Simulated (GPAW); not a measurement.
An input for GPAW 26.7.0 (SiC (P6_3mc)):

```python
import json
import numpy as np
from gpaw.mpi import world
from ase import Atoms
from gpaw import GPAW, PW, FermiDirac

atoms = Atoms(['Si', 'Si', 'Si', 'Si', 'Si', 'Si', 'C', 'C', 'C', 'C', 'C', 'C'],
    cell=[[3.0810000000, 0.0000000000, 0.0000000000],
      [-1.5405000000, 2.6682242691, 0.0000000000],
      [0.0000000000, 0.0000000000, 15.1248000000]],
    scaled_positions=[[0.0000000000, 0.0000000000, 0.0000000000],
      [0.0000000000, 0.0000000000, 0.5000000000],
      [0.3333333333, 0.6666666667, 0.1664000000],
      [0.6666666667, 0.3333333333, 0.6664000000],
      [0.6666666667, 0.3333333333, 0.3329000000],
      [0.3333333333, 0.6666666667, 0.8329000000],
      [0.3333333333, 0.6666666667, 0.0412000000],
      [0.6666666667, 0.3333333333, 0.5412000000],
      [0.6666666667, 0.3333333333, 0.2080000000],
      [0.3333333333, 0.6666666667, 0.7080000000],
      [0.0000000000, 0.0000000000, 0.3746000000],
      [0.0000000000, 0.0000000000, 0.8746000000]],
    pbc=(True, True, True))
calc = GPAW(mode=PW(600),
    xc='PBE',
    kpts={'size': (9, 9, 2), 'gamma': True},
    occupations=FermiDirac(0.001),
    nbands=-12,
    convergence={'density': 1e-6, 'bands': -3},
    maxiter=100,
    txt='gs.txt')
atoms.calc = calc
res = {'energy': atoms.get_potential_energy()}
kpts = calc.get_ibz_k_points()
res['kpts'] = kpts
res['eigenvalues'] = [calc.get_eigenvalues(kpt=k) for k in range(len(kpts))]
res['n_electrons'] = calc.get_number_of_electrons()
calc.write('gs.gpw')

if world.rank == 0:
    with open('result.json', 'w') as f:
        json.dump(res, f, default=lambda x: x.tolist())
```

```sh
mpirun -n 8 gpaw python run.py
```

Q: Estimate wall time and host memory on 8 MPI ranks of Arm Neoverse V1, shared host.

It took 76 s; on shared hardware allow 38 s to 2.5 min. Peak host memory was 1.8 GiB.

[Paths, hosts, dates, memory and timing lines, banners, echoed tables and standing remarks are left out of the program output.]

[Logs are printed without paths, hosts, clocks, repeated set-up lines and the standing remarks that a program may print on its own settings, such as how far it seeks lower states.]

[Runs of the session that timed out or met a known fault of the program may be left out.]

[Hosts, paths, dates, database ids (printed as entryN), source tags and the programs' standing remarks are cut or masked in the printed files.]
